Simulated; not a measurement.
# Sensitivity of the G0W0 gap of LiMgN (Pnma)

A base run on LiMgN (Pnma), then changed inputs.

Calculated with an electronic-structure code; G0W0 on LDA, plane waves, PAW.

In doubt: masses and optical values from hybrid runs of this build are listed as unsure (step 4), which bears on the screening that GW takes from such a start.

## Step 1: Starting point

The structure is orthorhombic, space group Pnma (No. 62). Conventional cell: a = 7.159 Å, b = 3.507 Å, c = 5.014 Å, α = 90.00°, β = 90.00°, γ = 90.00°. Nearest to Li lie 4 N at 2.14 to 2.42 Å and 2 Li at 2.24 Å. Mg has 4 N at 2.09 to 2.17 Å nearest. Nearest to N lie 4 Mg at 2.09 to 2.17 Å and 4 Li at 2.14 to 2.42 Å. Farther neighbours and most contacts between anions are not listed.

As a file:

```cif
data_structure
_symmetry_space_group_name_H-M 'P 1'
_symmetry_Int_Tables_number 1
_cell_length_a 7.1586
_cell_length_b 3.5069
_cell_length_c 5.0142
_cell_angle_alpha 90.000
_cell_angle_beta 90.000
_cell_angle_gamma 90.000
_cell_volume 125.88
loop_
_atom_site_label
_atom_site_type_symbol
_atom_site_fract_x
_atom_site_fract_y
_atom_site_fract_z
_atom_site_occupancy
Li1 Li 0.09480 0.25000 0.52810 1
Li2 Li 0.40520 0.75000 0.02810 1
Li3 Li 0.59480 0.25000 0.97190 1
Li4 Li 0.90520 0.75000 0.47190 1
Mg5 Mg 0.14420 0.25000 0.02030 1
Mg6 Mg 0.35580 0.75000 0.52030 1
Mg7 Mg 0.64420 0.25000 0.47970 1
Mg8 Mg 0.85580 0.75000 0.97970 1
N9 N 0.37920 0.25000 0.26900 1
N10 N 0.12080 0.75000 0.76900 1
N11 N 0.87920 0.25000 0.23100 1
N12 N 0.62080 0.75000 0.73100 1
```

The cell and positions come from the Crystallography Open Database and are kept as given unless a step says otherwise. The default PAW set here is soft_2. Its files were made with PBE.

## Step 2: The base run: 2×4×2 mesh, 320 empty bands, screening to 108 eV

G0W0 replaces the xc potential by the self-energy, built once from these orbitals. Only a window of levels is corrected, while the sums run over the empty bands that the input names.

The input, input.yaml:

```yaml
crystal:
  lattice:
    - [7.1586, 0.0, 0.0]
    - [0.0, 3.50691, 0.0]
    - [0.0, 0.0, 5.01424]
  atoms:
    - { symbol: Li, position: [0.0948, 0.25, 0.5281] }
    - { symbol: Li, position: [0.4052, 0.75, 0.0281] }
    - { symbol: Li, position: [0.5948, 0.25, 0.9719] }
    - { symbol: Li, position: [0.9052, 0.75, 0.4719] }
    - { symbol: Mg, position: [0.1442, 0.25, 0.0203] }
    - { symbol: Mg, position: [0.3558, 0.75, 0.5203] }
    - { symbol: Mg, position: [0.6442, 0.25, 0.4797] }
    - { symbol: Mg, position: [0.8558, 0.75, 0.9797] }
    - { symbol: "N", position: [0.3792, 0.25, 0.269] }
    - { symbol: "N", position: [0.1208, 0.75, 0.769] }
    - { symbol: "N", position: [0.8792, 0.25, 0.231] }
    - { symbol: "N", position: [0.6208, 0.75, 0.731] }
kpoints:
  mp_grid: { grid: [2, 4, 2] }
hamiltonian:
  xc: lda
scf:
  occupations: { method: fixed }
gw:
  n_empty_bands: 320
  ecut_chi: 108
  qp_bands: [v4, c4]
  qp_kpoints: band_edges
  screening: { model: contour_deformation }
```

The run is started by

```sh
$ dft run input.yaml --threads 3 --pin off --max-ram 92160MiB --backend cuda --events-out ev --progress --plain --runs-dir out --devices 1 --max-vram 13GiB
```

Numbers of over 12 decimals in the logs are rounded to 6 here.

What it wrote:

```text
GPUs: using 1 of 1 available (devices: 1).
Engine: dft, x86_64-unknown-linux-gnu
Pseudopotentials: kind: paw
Pseudopotential: Li, paw, valence charge 3, recommended cutoff 420 eV (normal), Li.paw
Pseudopotential: Mg, paw, valence charge 10, recommended cutoff 420 eV (normal), Mg.paw
Pseudopotential: N, paw, valence charge 5, recommended cutoff 420 eV (normal), N.paw
Functional definition: SPW92
  exchange = slater_x
  correlation = pw_c
device memory: the entry about to start is reckoned to put 1.9 GiB on a device that reports 50.2 GiB free (of which the cap on the GPU budget leaves the run 13.0 GiB)
GPU FFT provider: cuFFT
GPU libraries: cuBLAS 13.8.2, cuFFT 12.4.0, cuSOLVER 12.3.4
Crystal: 12 atoms, lattice volume = 125.880 Å³
Basis set: ecut = 420 eV, 2469 PW (Γ)
Bands: 48, of which v1, the nominal top of the filled ones, is band 36 counted from 1 (35 counted from 0)
Symmetry: 8 space group operations
Space group: Pnma (ITA 62), of the structure as read, at distance tolerance 5.0e-5 Å
k-points: 12 of 16
Non-local potential: Li, projectors of the file, l = 0: 3, l = 1: 2, l = 2: 1
Non-local potential: Mg, projectors of the file, l = 0: 3, l = 1: 2, l = 2: 1
Non-local potential: N, projectors of the file, l = 0: 2, l = 1: 2, l = 2: 1
PAW form: soft (Blöchl's): semilocal exchange-correlation on the pseudo side does not see the compensation charge
PAW frozen core: Mg, regenerated for the run's functional, and the local potential with it (the file was generated under x = pbe(κ = 0.804, μ = 0.219515), c = pbe(β = 0.066725))
PAW frozen core: N, regenerated for the run's functional, and the local potential with it (the file was generated under x = pbe(κ = 0.804, μ = 0.219515), c = pbe(β = 0.066725))
PAW one-centre angular grid: Li, 110 points (default); XC on 64 Gauss nodes
PAW one-centre angular grid: Mg, 110 points (default); XC on 64 Gauss nodes
PAW one-centre angular grid: N, 110 points (default); XC on 64 Gauss nodes
Initial density: superposition of atomic densities (neutral atoms: chi_scale 0, normalization atom), corrected by the library's trained network
Initial wavefunctions: pseudopotential atomic-orbital guess
GPU buffer pool allocated for 41472 grid points (all kernels)
GPU transforms: local potential and band sums: pruned to the plane-wave sphere, on 48×24×36
Functional: x = slater, c = lda
SCF iter   1: F=—  HF=-9917.786459 eV  |F-HF|=—  |Δ(HF+E_count)|=         —  Δρ=1.07e-2  dr2=1.24e-1  ethr=1.77e-3  ⟨swp⟩=4.8  Hψ=2061  notcnv=0  defer=107
preconditioner: auto → Resta (q_TF=auto, 2.486 Å⁻¹)  ε∞=3.8  [insulator: Δε(μ)=2.198 eV  Ē_g=11.197 eV  n_scr=32 (ndim 8)  ℏωp=18.7 eV  f_vac=0.000  ε∞_Penn≈3.8]
[...]
E_kinetic    = 918.565514
  E_local      = -7385.682998  (includes V_loc(G=0)·N_el)
  E_nonlocal   = 438.235188
  E_hartree    = 2585.495987
  E_xc         = -402.193045
  E_vxc        = -517.903112  (∫ρ·V_xc dr)
  E_paw        = -1626.346800  (= ΣΔE_a)
  E_vpaw       = -231.674351  (= ΣTr[D̂ρ^β])
  E_aug_tail   = 0.000385  (compensation charges beyond the density's cutoff)
  E_ewald      = -4446.716229
  E_core_change = 0.922094  (= ΣΔE_core)
  E_smearing   = -0.000000  (= −TS)
  E_closure    = -0.000000  (closes the sum)
  Σ components = -9917.719906   (vs F -9917.719906, Δ=0.00e0)
--- Band table (eV; the first three rows and the last of 12) ---
  k-point 0: bands = [... 32 lower, 5.3812, 5.6468, 5.6511, 5.7289, 8.0699, 8.0966, 11.1721, 11.3614, ... 8 higher]
  k-point 1: bands = [... 32 lower, 5.2997, 5.2997, 5.3763, 5.3763, 9.5820, 9.5820, 11.7014, 11.7014, ... 8 higher]
  k-point 2: bands = [... 32 lower, 4.5831, 4.8923, 5.2049, 5.6046, 9.4918, 9.5179, 9.5231, 9.6579, ... 8 higher]
  k-point 11: bands = [... 32 lower, 4.8518, 4.8518, 4.8518, 4.8518, 11.0327, 11.0327, 11.0327, 11.0327, ... 8 higher]
--- G₀W₀: contour deformation, 6 samples at zero and on the imaginary axis and 1 off it, 16 q-points, 320 empty bands' worth ---
  eigenvalues of the whole cell's RPA ε∞ on this k-mesh (on a slab, of 1 + 4πα/V) = 5.1729, 5.3057, 5.6696; static W/v taken at q = 0 is 0.187256
  gw.qp_kpoints: band_edges: 11 of 12 stored k-points solved, in 1 pass; an edge of the gap read off the rows below is read off those points alone
    valence top: of the k-points left out ik 8 came nearest to being solved in a further pass, in band 36 (counted from 1, as in the quasiparticle table): it holds the edge there only if its correction is more favourable than any solved in that band by at least 0.713 eV; those differ by 0.139 eV
    conduction bottom: of the k-points left out ik 8 came nearest to being solved in a further pass, in band 37 (counted from 1, as in the quasiparticle table): it holds the edge there only if its correction is more favourable than any solved in that band by at least 1.546 eV; those differ by 0.311 eV
    ik  band        ε_KS         Σx   Σc(E_QP)       V_xc       Z   E_QP_lin       E_QP  E_QP is
     0    33      5.3812   -20.1839     3.2317   -16.4601  0.7314     4.8838     4.8891  root
     0    34      5.6468   -20.1891     3.0413   -16.7172  0.7334     5.2126     5.2163  root
     0    35      5.6511   -20.2854     3.1686   -16.6574  0.7331     5.1873     5.1916  root
     0    36      5.7289   -20.3210     3.1291   -16.7476  0.7336     5.2806     5.2846  root
     0    37      8.0699    -5.0052    -3.7270    -9.2490  0.7953     8.5909     8.5867  root
     0    38      8.0966    -8.4192    -3.5901   -12.6170  0.7806     8.7100     8.7042  root
     0    39     11.1721    -8.1076    -4.4779   -13.4479  0.7399    12.0544    12.0345  root
     0    40     11.3614    -6.5985    -4.4974   -11.8538  0.7479    12.1332    12.1194  root
[...]
11    37     11.0327    -6.3549    -4.3040   -11.3918  0.7613    11.7792    11.7656  root
    11    38     11.0327    -6.3549    -4.3040   -11.3918  0.7613    11.7792    11.7656  root
    11    39     11.0327    -6.3549    -4.3040   -11.3918  0.7613    11.7792    11.7656  root
    11    40     11.0327    -6.3549    -4.3040   -11.3918  0.7613    11.7792    11.7656  root
[key lines of the parts left out:]
SCF converged after 7 iterations
Free energy (F): -9917.719906 eV
Fermi energy:    5.728857 eV
```

The job ended after 14 s (1 × NVIDIA H100 80GB HBM3 (shared by 6 runs) with 3 threads of AMD EPYC 7R13 (Zen 3), shared host; peak memory 1.4 GiB).

Reading the cycles: dr2 is the Hartree energy of the density residual (eV), the measure of convergence; HF is the Harris–Foulkes estimate of the energy, which meets the free energy F at convergence.

This step gave:

```yaml
bands_summed: 356
rpa_eps_infinity_on_this_mesh_eigenvalues: 5.173, 5.306, 5.670
plane_waves_in_the_screening_matrix: 313
q_points_in_the_mesh: 16
g0w0_gap_on_the_mesh: 3.302 eV
k_of_the_valence_top: 0, 0, 0
k_of_the_conduction_bottom: 0, 0, 0
starting_gap_on_the_mesh: 2.341 eV
z_at_the_valence_top: 0.7336
z_at_the_conduction_bottom: 0.7953
least_direct_g0w0_gap_on_the_computed_points: 3.302 eV
```

The gap on the mesh goes from 2.34 eV to 3.30 eV, a correction of +0.96 eV. Between the two edge states, bare exchange in place of the xc potential would open the gap by 7.82 eV, and correlation takes back 6.86 eV.

## Step 3: Variant: guard bands

input.yaml: that of step 2 with these lines changed.

```diff
@@ -25,4 +25,4 @@
 gw:
-  n_empty_bands: 320
-  ecut_chi: 108
+  n_empty_bands: 204
+  ecut_chi: 80
   qp_bands: [v4, c4]
@@ -30 +30,2 @@
   screening: { model: contour_deformation }
+  n_guard_bands: 12
```

What it wrote:

```text
GPUs: using 1 of 1 available (devices: 1).
[...]
GPU FFT provider: cuFFT
GPU libraries: cuBLAS 13.8.2, cuFFT 12.4.0, cuSOLVER 12.3.4
Crystal: 12 atoms, lattice volume = 125.880 Å³
Basis set: ecut = 420 eV, 2469 PW (Γ)
Bands: 48, of which v1, the nominal top of the filled ones, is band 36 counted from 1 (35 counted from 0)
Symmetry: 8 space group operations
[...]
k-points: 12 of 16
[...]
GPU buffer pool allocated for 41472 grid points (all kernels)
[...]
SCF iter   1: F=—  HF=-9917.786459 eV  |F-HF|=—  |Δ(HF+E_count)|=         —  Δρ=1.07e-2  dr2=1.24e-1  ethr=1.77e-3  ⟨swp⟩=4.8  Hψ=2061  notcnv=0  defer=107
[...]
SCF iter   7: F=-9917.719906 eV  HF=-9917.719906 eV  |F-HF|=2.38e-10  |Δ(HF+E_count)|=   2.53e-8  Δρ=1.61e-6  dr2=3.41e-9  ethr=1.39e-10  ⟨swp⟩=10.8  Hψ=2520  notcnv=0
SCF 1 converged in 7 iterations: F = -9917.719906 eV  dr2 = 3.41e-9
[...]
NSCF: frozen V_eff on 12 k-points
[...]
G₀W₀ screening: q 1/12
[... further progress lines ...]
SCF converged after 7 iterations
Free energy (F): -9917.719906 eV
[...]
Internal energy: -9917.719906 eV  (E = F + TS)
E sigma→0 (E₀):  -9917.719906 eV
Fermi energy:    5.728857 eV
[...]
--- Band table (eV; the first three rows and the last of 12) ---
  k-point 0: bands = [... 32 lower, 5.3812, 5.6468, 5.6511, 5.7289, 8.0699, 8.0966, 11.1721, 11.3614, ... 8 higher]
  k-point 1: bands = [... 32 lower, 5.2997, 5.2997, 5.3763, 5.3763, 9.5820, 9.5820, 11.7014, 11.7014, ... 8 higher]
  k-point 2: bands = [... 32 lower, 4.5831, 4.8923, 5.2049, 5.6046, 9.4918, 9.5179, 9.5231, 9.6579, ... 8 higher]
  k-point 11: bands = [... 32 lower, 4.8518, 4.8518, 4.8518, 4.8518, 11.0327, 11.0327, 11.0327, 11.0327, ... 8 higher]
[...]
0    33      5.3812   -20.1839     3.3878   -16.4601  0.7337     5.0429     5.0452  root
     0    34      5.6468   -20.1891     3.2053   -16.7172  0.7360     5.3790     5.3803  root
     0    35      5.6511   -20.2854     3.3315   -16.6574  0.7356     5.3528     5.3546  root
     0    36      5.7289   -20.3210     3.2945   -16.7476  0.7361     5.4485     5.4500  root
     0    37      8.0699    -5.0052    -3.6849    -9.2490  0.7954     8.6337     8.6287  root
     0    38      8.0966    -8.4192    -3.5347   -12.6170  0.7822     8.7667     8.7596  root
     0    39     11.1721    -8.1076    -4.3624   -13.4479  0.7413    12.1750    12.1500  root
     0    40     11.3614    -6.5985    -4.4001   -11.8538  0.7488    12.2344    12.2166  root
[...]
11    37     11.0327    -6.3549    -4.2126   -11.3918  0.7620    11.8743    11.8569  root
    11    38     11.0327    -6.3549    -4.2126   -11.3918  0.7620    11.8743    11.8569  root
    11    39     11.0327    -6.3549    -4.2126   -11.3918  0.7620    11.8743    11.8569  root
    11    40     11.0327    -6.3549    -4.2126   -11.3918  0.7620    11.8743    11.8569  root
```

It took 14 s on 1 × NVIDIA H100 80GB HBM3 (shared by 6 runs) with 3 threads; peak memory 1.3 GiB; 26 s of CPU time.

The G0W0 gap on the mesh is 3.179 eV.

Against the base:

```csv
setting,base,variant
empty bands,320,204
screening cutoff (eV),108,80
n guard bands,-,12
```

```csv
quantity,variant,base
starting gap on the mesh,2.341,2.341
G0W0 gap on the mesh,3.179,3.302
least direct G0W0 gap on the computed points,3.179,3.302
Z at the valence top,0.736,0.734
Z at the conduction bottom,0.795,0.795
```

## Step 4: Variant: starting point

This step: G0W0 on Hartree-Fock, plane waves, PAW.

input.yaml: that of step 3 with these lines changed.

```diff
@@ -21,3 +21,3 @@
 hamiltonian:
-  xc: lda
+  xc: hf
 scf:
@@ -25,4 +25,4 @@
 gw:
-  n_empty_bands: 204
-  ecut_chi: 80
+  n_empty_bands: 285
+  ecut_chi: 100
   qp_bands: [v4, c4]
@@ -30,2 +30 @@
   screening: { model: contour_deformation }
-  n_guard_bands: 12
```

What it wrote:

```text
GPUs: using 1 of 1 available (devices: 1).
[...]
davidson cushion auto → on  (no smearing: the cushion is to keep the highest requested band from converging to the state above it; pin scf.eigensolver.cushion to override)
[...]
GPU FFT provider: cuFFT
GPU libraries: cuBLAS 13.8.2, cuFFT 12.4.0, cuSOLVER 12.3.4
Crystal: 12 atoms, lattice volume = 125.880 Å³
Basis set: ecut = 420 eV, 2469 PW (Γ)
Bands: 48, of which v1, the nominal top of the filled ones, is band 36 counted from 1 (35 counted from 0)
Symmetry: 8 space group operations
[...]
k-points: 12 of 16
[...]
GPU buffer pool allocated for 41472 grid points (all kernels)
[...]
SCF iter   1: F=—  HF=-9973.754889 eV  |F-HF|=—  |Δ(HF+E_count)|=         —  Δρ=1.12e-2  dr2=1.89e-1  ethr=1.77e-3  ⟨swp⟩=9.5  Hψ=2934  notcnv=0
[...]
SCF iter   4: F=-9973.710416 eV  HF=-9973.710353 eV  |F-HF|=6.33e-5  |Δ(HF+E_count)|=   8.58e-4  Δρ=2.10e-4  dr2=5.91e-5  ethr=1.82e-6  ⟨swp⟩=3.2  Hψ=1554  notcnv=0  defer=1
SCF 1 stopped early in 4 iterations: F = -9973.710416 eV  dr2 = 5.91e-5
[...]
GPU FFT provider: cuFFT
GPU libraries: cuBLAS 13.8.2, cuFFT 12.4.0, cuSOLVER 12.3.4
[...]
GPU buffer pool allocated for 41472 grid points (all kernels)
[...]
k-point 0: bands = [... 32 lower, 1.7970, 2.1693, 2.2467, 2.2553, 12.6289, 12.9277, 16.6918, 16.7234, ... 3 higher]
  k-point 1: bands = [... 32 lower, 1.6879, 1.6879, 1.8803, 1.8803, 14.5515, 14.5515, 17.4729, 17.4729, ... 3 higher]
  k-point 2: bands = [... 32 lower, 0.8116, 1.3025, 1.6026, 2.1863, 14.3323, 14.3462, 14.4913, 14.5801, ... 3 higher]
  k-point 11: bands = [... 32 lower, 1.1553, 1.1553, 1.1553, 1.1553, 16.2335, 16.2335, 16.2335, 16.2335, ... 3 higher]
  guard bands above this table: 5 of the run's 48 bands. The solve was not asked for them (output.publish_guard_bands: true or output.eigenvalues: true publishes all)
[...]
bands read: the sum over 321 bands ends inside a degenerate multiplet in 10 slots, whose members it reads at an even weight; the widest, k=10: bands 321 to 324 (counted from 1) at 1/4 each
[...]
0    33      1.7970   -20.3563     2.0405   -20.3194  0.8757     3.7876     3.8006  root
     0    34      2.1693   -20.3974     2.0254   -20.3360  0.8760     4.1210     4.1333  root
     0    35      2.2467   -20.3144     1.9745   -20.2697  0.8766     4.1647     4.1764  root
     0    36      2.2553   -20.4617     2.0219   -20.4159  0.8762     4.2190     4.2314  root
     0    37     12.6289    -4.0276    -2.6090    -4.0767  0.9081    10.0852    10.0691  root
     0    38     12.9277    -6.7614    -2.6032    -6.8224  0.9012    10.4015    10.3853  root
     0    39     16.6918    -6.0338    -2.8264    -6.0692  0.8891    13.9256    13.9009  root
     0    40     16.7234    -4.8779    -2.8511    -4.9132  0.8936    13.9323    13.9075  root
[...]
11    37     16.2335    -4.7556    -2.7878    -4.7681  0.8969    13.4810    13.4583  root
    11    38     16.2335    -4.7556    -2.7878    -4.7681  0.8969    13.4810    13.4583  root
    11    39     16.2335    -4.7556    -2.7878    -4.7681  0.8969    13.4810    13.4583  root
    11    40     16.2335    -4.7556    -2.7878    -4.7681  0.8969    13.4810    13.4583  root
[key lines of the parts left out:]
Free energy (F): -9984.019129 eV
Fermi energy:    2.255288 eV
```

Run time: 60 s. Hardware: 1 × NVIDIA H100 80GB HBM3 (shared by 6 runs) with 3 threads; peak memory 1.7 GiB.

The G0W0 gap on the mesh is 5.838 eV.

Against the base:

```csv
setting,base,variant
start,LDA,Hartree-Fock
empty bands,320,285
screening cutoff (eV),108,100
```

```csv
quantity,variant,base
starting gap on the mesh,10.374,2.341
G0W0 gap on the mesh,5.838,3.302
least direct G0W0 gap on the computed points,5.838,3.302
Z at the valence top,0.876,0.734
Z at the conduction bottom,0.908,0.795
```

## Step 5: Outcome

| Property | Result |
| --- | --- |
| base | 3.30 eV, 14 s |
| guard bands | 3.18 eV, 14 s |
| starting point | 5.84 eV, 60 s |

**Reading.** Guard bands: the gap moves by −0.12 eV. The variant differs from the base in empty bands, screening cutoff and n guard bands together, so the change can't be laid to one of them. Starting point: the gap moves by +2.54 eV and the time by a factor of 4.2. The variant differs from the base in start, empty bands and screening cutoff together, so the change can't be laid to one of them. All runs here use a coarse mesh and modest cutoffs; they test settings and are not final values. The 2×4×2 mesh is coarse for this cell (its supercell is 10 Å along the shortest edge). The RPA ε∞ on it, from the LDA start, is 5.17, 5.31 and 5.67; such meshes misread the long-range screening, most where the gap is narrow.

[Paths, hosts, dates, memory and timing lines, banners, echoed tables and standing remarks are left out of the program output.]

[Logs are printed without paths, hosts, clocks, repeated set-up lines and the standing remarks that a program may print on its own settings, such as how far it seeks lower states.]

[Runs of the session that timed out or met a known fault of the program may be left out.]

[Cells called generated may have been cut or substituted from an entry of the Crystallography Open Database or the Materials Project.]

[Hosts, paths, dates, database ids (printed as entryN), source tags and the programs' standing remarks are cut or masked in the printed files.]
